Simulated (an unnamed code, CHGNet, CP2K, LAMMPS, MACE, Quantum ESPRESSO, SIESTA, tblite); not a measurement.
## Na+ PF6- in dimethyl sulfoxide and ethylene carbonate at 300 K (96 atoms): one structure in several programs

Aim: run Na+ PF6- in dimethyl sulfoxide and ethylene carbonate at 300 K (96 atoms) in several programs and set results side by side. A plane-wave run serves as the reference.

Main program and level: unnamed code; Kohn-Sham DFT, PBE, PAW, plane waves.

## 1. The starting structure

The cell holds 96 atoms: 19 C, 5 S, 14 O, 42 H, 2 P, 12 F and 2 Na. Cell: a = 10.520 Å, b = 10.520 Å, c = 10.520 Å, α = 90.0°, β = 90.0°, γ = 90.0°. 5 dimethyl sulfoxide, 3 ethylene carbonate, 2 Na+, 2 PF6- placed at random, at 1.41 g/cm³; overlaps pushed apart, then 10 ps at 550 K with stiff harmonic cages for PF6 and BF4 with UFF radii; Joung-Cheatham ions (J. Phys. Chem. B 112, 9020 (2008)); MMFF94 bonds, angles, torsions, charges and radii (Halgren, J. Comput. Chem. 17, 490 (1996)) in harmonic and 12-6 forms; charges of ions scaled by 0.8. Snapshot after 30 ps at 300 K and fixed volume.

## 2. Reference: unnamed code, plane waves

The PAW files are the set soft_2.

input.yaml

```yaml
crystal:
  lattice:
    - [10.52015, 0.0, 0.0]
    - [0.0, 10.52015, 0.0]
    - [0.0, 0.0, 10.52015]
  atoms:
    - { symbol: C, position: [0.69628, 0.12049, 0.44043] }
    - { symbol: S, position: [0.69819, 0.10108, 0.27442] }
    - { symbol: C, position: [0.72016, 0.92598, 0.29003] }
    - { symbol: O, position: [0.56883, 0.12656, 0.21494] }
    [... 86 atom lines left out ...]
    - { symbol: F, position: [0.43859, 0.86975, 0.75964] }
    - { symbol: F, position: [0.51045, 0.66778, 0.72717] }
    - { symbol: F, position: [0.54598, 0.82449, 0.57691] }
    - { symbol: F, position: [0.40481, 0.67896, 0.52602] }
    - { symbol: Na, position: [0.38092, 0.5694, 0.87552] }
    - { symbol: Na, position: [0.7096, 0.73817, 0.82466] }
kpoints:
  mp_grid: { grid: [1, 1, 1] }
hamiltonian:
  xc: pbe
scf:
  occupations: { method: fermi_dirac, width: 0.05 }
output:
  forces: true
  eigenvalues: true
  populations: true
  stress: true
```

Command:

```bash
> dft run input.yaml --threads 4 --pin off --max-ram 8192MiB --backend cpu --events-out ev --progress --plain --runs-dir out
```

Numbers of over 12 decimals in the logs are rounded to 6 here.

Log:

```text
[...]
Pseudopotentials: kind: paw
Pseudopotential: C, paw, valence charge 4, recommended cutoff 420 eV (normal), C.paw
Pseudopotential: S, paw, valence charge 6, recommended cutoff 420 eV (normal), S.paw
Pseudopotential: O, paw, valence charge 6, recommended cutoff 420 eV (normal), O.paw
Pseudopotential: H, paw, valence charge 1, recommended cutoff 420 eV (normal), H.paw
Pseudopotential: P, paw, valence charge 5, recommended cutoff 420 eV (normal), P.paw
Pseudopotential: F, paw, valence charge 7, recommended cutoff 420 eV (normal), F.paw
Pseudopotential: Na, paw, valence charge 9, recommended cutoff 420 eV (normal), Na.paw
[... 5 lines on functional and potentials left out ...]
Crystal: 96 atoms, lattice volume = 1164.302 Å³
Basis set: ecut = 420 eV, 22887 PW (Γ), exchange–correlation on 144×144×144 points (8 copies of the dense FFT grid, shifted against one another)
Bands: 268, of which v1, the nominal top of the filled ones, is band 172 counted from 1 (171 counted from 0)
Symmetry: 1 space group operations
Space group: P1 (ITA 1), of the structure as read, at distance tolerance 1.1e-4 Å
k-points: 1
[... 15 lines on functional and potentials left out ...]
Initial density: superposition of atomic densities (neutral atoms: chi_scale 0, normalization atom), corrected by the library's trained network
Initial wavefunctions: pseudopotential atomic-orbital guess
[...]
SCF iter   1: F=—  HF=-32075.848294 eV  |F-HF|=—  |Δ(HF+E_count)|=         —  Δρ=6.24e-3  dr2=5.40e-1  ethr=1.77e-3  ⟨swp⟩=6.0  Hψ=1249  notcnv=0  defer=66
preconditioner: auto → Resta (q_TF=auto, 2.227 Å⁻¹)  ε∞=2.5  [insulator: Δε(μ)=4.411 eV  Ē_g=15.907 eV  σ=0.050 eV  W_gap=1.00  n_scr=202 (ndim 8)  ℏωp=19.4 eV  f_vac=0.268  D(μ)=0.00/eV (n_scr^D=0)  ε∞_Penn≈2.5]
[...]
SCF iter   9: F=—  HF=-32075.719089 eV  |F-HF|=—  |Δ(HF+E_count)|=   3.36e-7  Δρ=5.27e-6  dr2=2.87e-7  ethr=5.39e-10  ⟨swp⟩=3.0  Hψ=346  notcnv=0  defer=88
SCF iter  10: F=-32075.719089 eV  HF=-32075.719089 eV  |F-HF|=2.16e-8  |Δ(HF+E_count)|=   1.24e-7  Δρ=2.51e-6  dr2=6.78e-8  ethr=2.91e-11  ⟨swp⟩=19.0  Hψ=1893  notcnv=0
SCF 1 converged in 10 iterations: F = -32075.719089 eV  dr2 = 6.78e-8
[...]
SCF converged after 10 iterations
Free energy (F): -32075.719089 eV
Harris-Foulkes:  -32075.719089 eV  (|F-HF|=2.16e-8)
Internal energy: -32075.719089 eV  (E = F + TS)
E sigma→0 (E₀):  -32075.719089 eV
Fermi energy:    2.190195 eV
--- Per-component energies (eV) ---
[...]
Σ components = -32075.719089   (vs F -32075.719089, Δ=0.00e0)
--- Forces (eV/Å), atoms counted from 1 ---
  atom   1  C     -0.73833316    -0.21935368     2.53713041
  atom   2  S      0.39989103    -0.87120623    -1.32746845
  atom   3  C      1.31452019    -0.25086433    -1.10451672
  atom   4  O      0.41498834    -0.16196233     0.68659848
[...]
atom  96  Na    -0.47661618    -0.78577785    -0.10785512
  max |Σ_I F_I| component: 5.31e-5 eV/Å
--- Stress (GPa, compression-positive) ---
        2.861933       0.814459       0.833134
        0.814458       3.125445       0.279925
        0.833133       0.279925       3.896639
  P = ⅓ Tr σ = 3.2947 GPa (32.947 kbar)
--- Band table (eV) ---
  k-point 0: bands = ["-49.8094", "-48.9277", "-25.8596", "-25.6689", [... 252 levels ...], "10.7403", "10.7726", "10.8557", "10.8899", "10.9802", "11.0282", "11.1285", "11.1710", "11.2501", "11.2991", "11.4276", "11.4482"]
--- Löwdin populations: 96 sites ---
  site symbol       q [e]
     0      C      4.5842
     1      S      4.8222
     2      C      4.6061
[...]
95     Na      8.2078
  spilling = 0.013784 (of n_electrons = 344.000000)
```

Elapsed: 11 s, on 4 threads of Arm Neoverse V2, shared host; peak memory 1.3 GiB; 39 s of CPU time.

In the SCF lines HF is the Harris–Foulkes energy and dr2 the Hartree energy of the density residual, in eV; the loop may stop once dr2 is under the threshold and the program's other checks hold. Hψ counts applications of the Hamiltonian.

The run gave:

```yaml
free_energy: -32075.7191 eV
free_energy_per_atom: -334.1221 eV/atom
scf_cycles: 10
pressure: 3.295 GPa
r_m_s_force_component: 1.014 eV/Å
longest_force: 5.086 eV/Å
fermi_energy: 2.19 eV
spacing_of_highest_filled_and_lowest_empty_level: 4.07 eV
spilling_of_the_projection: 0.01378
```

Length of the force by element:

```csv
element,coordination,atoms,mean length of the force (eV/Å),spread,least,most
C,all,19,2.35,1.08,0.491,5.09
F,all,12,1.13,0.356,0.638,1.81
H,all,42,1.13,0.777,0.196,4.03
Na,all,2,0.680,0.246,0.434,0.925
O,all,14,1.51,1.27,0.328,4.86
P,all,2,0.978,0.518,0.460,1.50
S,all,5,1.60,0.667,0.829,2.82
```

Löwdin charges by element (they lack the spilled electrons, 0.049 e an atom on average):

```csv
element,coordination,atoms,mean charge (e),spread,least,most
C,all,19,-0.220,0.465,-0.612,0.717
F,all,12,-0.477,0.0064,-0.489,-0.467
H,all,42,0.214,0.0185,0.167,0.245
Na,all,2,0.775,0.0167,0.759,0.792
O,all,14,-0.476,0.230,-0.779,-0.253
P,all,2,2.45,0.0056,2.44,2.46
S,all,5,1.18,0.019,1.15,1.21
```

The levels nearest the highest filled one (over half full), pooled over k-points and spins:

```csv
level less the highest filled one (eV),occupation
-1.06,2
-0.504,2
-0.333,2
-0.195,2
-0.103,2
0,2
4.07,0
4.42,0
4.54,0
4.57,0
4.66,0
4.75,0
```

The run ends at a pressure of 3.29 GPa, with forces up to 5.1 eV/Å.

## 3. Structure statistics

Density 1.41 g/cm³, 12.13 Å³ an atom.

Pair distribution functions g(r), in bins of 0.2 Å:

```csv
r (Å),total,H-H,H-C,H-O,H-F,H-S,H-Na
1.00,2.12,0.00,12.25,0.00,0.00,0.00,0.00
1.20,1.62,0.00,8.20,0.00,0.00,0.00,0.00
1.40,0.87,0.00,0.00,0.00,0.00,0.00,0.00
1.60,0.77,0.99,0.00,0.00,0.00,0.00,0.00
1.80,1.27,4.92,0.00,0.22,0.00,0.00,0.00
2.00,0.25,0.13,0.27,1.36,0.00,0.00,0.00
2.20,1.20,0.65,1.25,0.70,0.00,0.00,0.00
2.40,1.17,1.29,0.20,0.39,0.63,10.53,0.00
2.60,0.57,0.85,0.51,1.04,0.93,0.69,0.00
2.80,0.93,0.94,1.03,1.61,1.39,0.00,0.00
3.00,0.77,0.63,0.78,1.65,1.02,0.78,0.00
3.20,0.88,0.67,1.21,1.54,0.54,0.63,1.09
3.40,0.86,1.08,0.86,0.88,0.89,1.14,0.00
3.60,1.00,0.97,1.38,1.45,0.43,0.50,1.28
3.80,0.96,1.13,0.89,0.86,0.95,0.45,0.38
4.00,0.93,1.22,1.05,0.69,0.92,0.54,1.04
4.20,1.00,0.75,0.89,1.20,1.09,1.37,1.23
4.40,0.95,0.87,0.94,0.73,0.81,0.90,0.84
4.60,1.07,1.12,0.96,1.41,1.21,0.72,0.80
4.80,1.14,0.75,1.11,1.14,1.35,1.65,1.92
5.00,1.12,1.11,1.02,0.94,1.41,1.15,1.33
5.20,1.08,0.93,1.16,0.96,1.06,0.90,1.23
```

Bonds by pair of elements; cutoffs follow the first minimum of g(r), held within bounds set by covalent radii, and pairs that aren't listed don't count as bonded:

```csv
pair A-B,cutoff (Å),bonds,mean length (Å),spread (Å),shortest (Å),B about A,A about B
H-C,1.34,42,1.09,0.036,1.00,1,2.21
C-C,1.85,3,1.49,0.014,1.47,0.316,0.316
C-O,1.73,15,1.34,0.07,1.21,0.789,1.07
C-S,2.21,10,1.84,0.036,1.76,0.526,2
O-S,1.93,5,1.50,0.018,1.47,0.357,1
O-Na,2.71,6,2.26,0.122,2.14,0.429,3
F-Na,2.61,3,2.38,0.054,2.32,0.25,1.5
F-P,2,12,1.62,0.017,1.59,1,6
```

The cutoff for O-Na falls short of the minimum of g(r), so counts run low and odd coordinations can be artefacts.

How many atoms have how many bonded neighbours:

```csv
element,mean,1,2,3,4,6
C,3.84,0,0,3,16,0
F,1.25,10,1,1,0,0
H,1,42,0,0,0,0
Na,4.5,0,0,1,0,1
O,1.86,2,12,0,0,0
P,6,0,0,0,0,2
S,3,0,0,5,0,0
```

Rings of the network by King's shortest-path rule, up to 12 atoms, one path for each pair of neighbours; H, halogens, alkali and alkaline-earth atoms are left out, and the last column divides by all other atoms, bonded or not:

```csv
ring size (atoms),rings,per network atom
5,3,0.075
```

## 4. The other programs

The programs:
- CHGNet: machine-learned potential, published weights.
- CP2K 2026.2: Gaussian basis with GTH pseudopotentials and a plane-wave density; labels give functional, basis (MOLOPT sets; SR short-range, UZH the newer set with its own potentials), grid cutoff/relative cutoff and solver (OT: orbital transformation; TRS4, TC2, SIGN: linear-scaling purification with its sparsity filter), or its built-in tight binding.
- MACE: machine-learned potential, published weights.
- Quantum ESPRESSO 7.5: plane waves; labels (QE) give functional, pseudopotential set and cutoffs of waves/density.
- SIESTA 5.4.2: numerical atomic orbitals, whose automatically made sets are far from complete, with PseudoDojo norm-conserving potentials that we converted to its format (checked against plane waves on the same files for H, C, O, Si, Ge and Ca alone); labels give functional, basis size, energy shift and mesh cutoff.
- tblite 0.8.0: extended tight binding, driven from Python.

All use the same cell and atoms; the electronic-structure runs use the same k-mesh, and an electronic temperature of 580 K (0.05 eV) where levels are smeared.

Differences are against the plane-wave reference, forces as r.m.s. over components; share is that over the reference's r.m.s. force, slope the least-squares factor from reference forces to these. Total energies of different programs have different zeros and aren't compared.

```csv
run,"Δ force, r.m.s. (meV/Å)",share (%),slope,Δ pressure (GPa),Δ gap (eV),cores,CPU time,memory (GiB)
reference,-,-,-,-,-,4,39 s,1.3
CHGNet r2SCAN potential,334,32.9,0.786,-2.47,-,1,-,-
"CP2K PBE, DZVP-MOLOPT-SR, 1200/50 Ry, OT DIIS",134,13.3,1.058,0.674,-0.0533,1,-,-
"CP2K PBE, DZVP-MOLOPT-SR, 1200/50 Ry, TRS4 filter 1e-03, SCF 1e-04 (coarse)",914,90.1,0.977,1.71,-,1,-,-
"CP2K PBE, DZVP-MOLOPT-SR, 1200/50 Ry, TRS4 filter 1e-05, SCF 1e-06",136,13.4,1.055,0.771,-,1,-,-
"CP2K PBE, DZVP-MOLOPT-SR, 1200/50 Ry, TRS4 filter 1e-07, SCF 1e-07",129,12.7,1.057,0.703,-,1,-,-
MACE MP-0b2 small potential,220,21.7,0.954,-0.380,-,1,-,-
MACE MPA-0 medium potential,184,18.1,0.936,-0.135,-,1,-,-
"QE PBE, sssp-1.3.0-efficiency, 60/480 Ry",60.6,5.98,1.016,0.277,-0.0034,4,-,-
"SIESTA PBE, DZ, shift 0.01 Ry, mesh 500 Ry (coarse)",1755,173,1.435,9.35,-0.675,2,-,-
"SIESTA PBE, DZP, shift 0.01 Ry, mesh 500 Ry",411,40.5,1.102,1.26,0.0327,2,-,-
"SIESTA PBE, DZP, shift 0.04 Ry, mesh 500 Ry (coarse)",453,44.7,0.964,-8.00,-0.0253,2,-,-
tblite GFN1-xTB,302,29.8,0.938,-2.68,-,1,-,-
```

Rows marked coarse were listed beforehand as settings not expected to be converged; some can still land near the reference.

CPU time is summed over cores on a shared host, where runs went side by side, so it is rough.

Mean charges by element (e), by run and scheme:

```csv
run,scheme,C,S,O,H,P,F
reference,Löwdin,-0.22,+1.18,-0.48,+0.21,+2.45,-0.48
"CP2K PBE, DZVP-MOLOPT-SR, 1200/50 Ry, OT DIIS",Mulliken,-0.13,+0.67,-0.30,+0.09,+0.76,-0.27
"CP2K PBE, DZVP-MOLOPT-SR, 1200/50 Ry, OT DIIS",Hirshfeld,-0.04,+0.34,-0.18,+0.05,+0.49,-0.16
"CP2K PBE, DZVP-MOLOPT-SR, 1200/50 Ry, TRS4 filter 1e-05, SCF 1e-06",Mulliken,-0.13,+0.67,-0.30,+0.09,+0.76,-0.27
"CP2K PBE, DZVP-MOLOPT-SR, 1200/50 Ry, TRS4 filter 1e-07, SCF 1e-07",Mulliken,-0.13,+0.67,-0.30,+0.09,+0.76,-0.27
"SIESTA PBE, DZP, shift 0.01 Ry, mesh 500 Ry",Hirshfeld,-0.01,+0.32,-0.15,+0.03,+0.39,-0.15
tblite GFN1-xTB,Mulliken,+0.15,+0.27,-0.44,+0.06,+0.55,-0.23
```

The reference's Löwdin charges lack the electrons that the projection spills, 0.049 e an atom on average.

Within one program, basis, potentials and functional, energies share a zero. Each run against its twin at the usual cutoff or grid and solver:

```csv
run,twin,Δ energy (meV/atom),"Δ force, r.m.s. (meV/Å)"
"CP2K PBE, DZVP-MOLOPT-SR, 1200/50 Ry, TRS4 filter 1e-03, SCF 1e-04","DZVP-MOLOPT-SR, 1200/50 Ry, OT DIIS",61.6,963
"CP2K PBE, DZVP-MOLOPT-SR, 1200/50 Ry, TRS4 filter 1e-05, SCF 1e-06","DZVP-MOLOPT-SR, 1200/50 Ry, OT DIIS",0.300,94.2
"CP2K PBE, DZVP-MOLOPT-SR, 1200/50 Ry, TRS4 filter 1e-07, SCF 1e-07","DZVP-MOLOPT-SR, 1200/50 Ry, OT DIIS",0.0269,29.0
```

## 5. Results

| Property | Result |
| --- | --- |
| reference r.m.s. force component | 1.01 eV/Å |
| nearest in forces | QE PBE, sssp-1.3.0-efficiency, 60/480 Ry, 6.0 % |
| farthest in forces | SIESTA PBE, DZ, shift 0.01 Ry, mesh 500 Ry (coarse), 173 % |

**Reading.** PBE on plane waves or a grid with other potentials, cutoffs or grids, coarse settings apart, differs from the reference by 6.0 % (QE PBE, sssp-1.3.0-efficiency, 60/480 Ry) of the r.m.s. force; this holds the reference's own error, so differences of a few per cent don't tell which side is nearer the exact PBE result (QE's 60 Ry are 816 eV, against the reference's 420 eV). The PBE runs in local orbitals, coarse settings apart, differ by 13 % (CP2K PBE, DZVP-MOLOPT-SR, 1200/50 Ry, TRS4 filter 1e-07, SCF 1e-07) to 41 % (SIESTA PBE, DZP, shift 0.01 Ry, mesh 500 Ry); basis, grid and potentials can all enter. Tight binding differs by 30 % (tblite GFN1-xTB); it is another model, with fitted parameters of its own, and the xTB methods hold dispersion. Machine-learned potentials differ by 18 % (MACE MPA-0 medium potential) to 33 % (CHGNet r2SCAN potential); they were trained on other programs' data, some at another functional. Runs with settings chosen to be coarse differ by 45 % (SIESTA PBE, DZP, shift 0.04 Ry, mesh 500 Ry) to 173 % (SIESTA PBE, DZ, shift 0.01 Ry, mesh 500 Ry), their programs' other errors included. tblite GFN1-xTB: its pressure misses by -2.7 GPa. At the same functional, gaps differ from the reference's 4.07 eV by between -0.67 and +0.03 eV. In pressure, SIESTA PBE, DZ, shift 0.01 Ry, mesh 500 Ry misses by +9.3 GPa, at the same functional. Charges hang on model, scheme and program or settings: among these rows the mean for C runs from -0.22 to +0.15 e, even in sign. With TRS4, tightening the sparsity filter from 1e-03 to 1e-07, and the SCF threshold with it, takes the force difference from the cubic solver from 963 to 29 meV/Å. In the reference: filled and empty levels are parted by 4.07 eV (at Γ alone); a semilocal functional tends to put such gaps too low. In a disordered cell it changes from sample to sample and from frame to frame. In the reference: mean Löwdin charges: C -0.22, F -0.48, H +0.21, Na +0.78, O -0.48, P +2.45 e (they miss 1.4 % of the electrons, so they add up to more than the cell's charge). Periodic xTB results under one method name differ between programs and library versions. With short bonds to hydrogen, sets of potentials differ among themselves by several per cent in forces even at converged cutoffs, so the reference isn't exact here either. Machine-learned potentials mimic data converged in k, so the reference's own k-point error enters their differences. The network of contacts between molecules at the start is that of the classical potential that made the cell, and needn't be the one that DFT or experiment would give. The reference's PBE has no dispersion term, which matters for the binding between molecules or layers. The density was typed from a rule of thumb and may lie off the real one at this temperature. The electronic-structure runs sample only Γ, in a cell whose shortest periodic width is 11 Å.

[Also dropped from logs without a mark: logging warnings of Python, and SIESTA's first energy breakdown and zero terms.]

[Logs are printed without paths, hosts, clocks, repeated set-up lines and the standing remarks that a program may print on its own settings, such as how far it seeks lower states.]

[Hosts, paths, dates, database ids (printed as entryN), source tags and the programs' standing remarks are cut or masked in the printed files.]

[The MMFF94 radii named for the starting cell were scaled by 0.96; in molecules described by MMFF94, hydrogen bound to N, O or S took a small fixed 12-6 site in their place.]
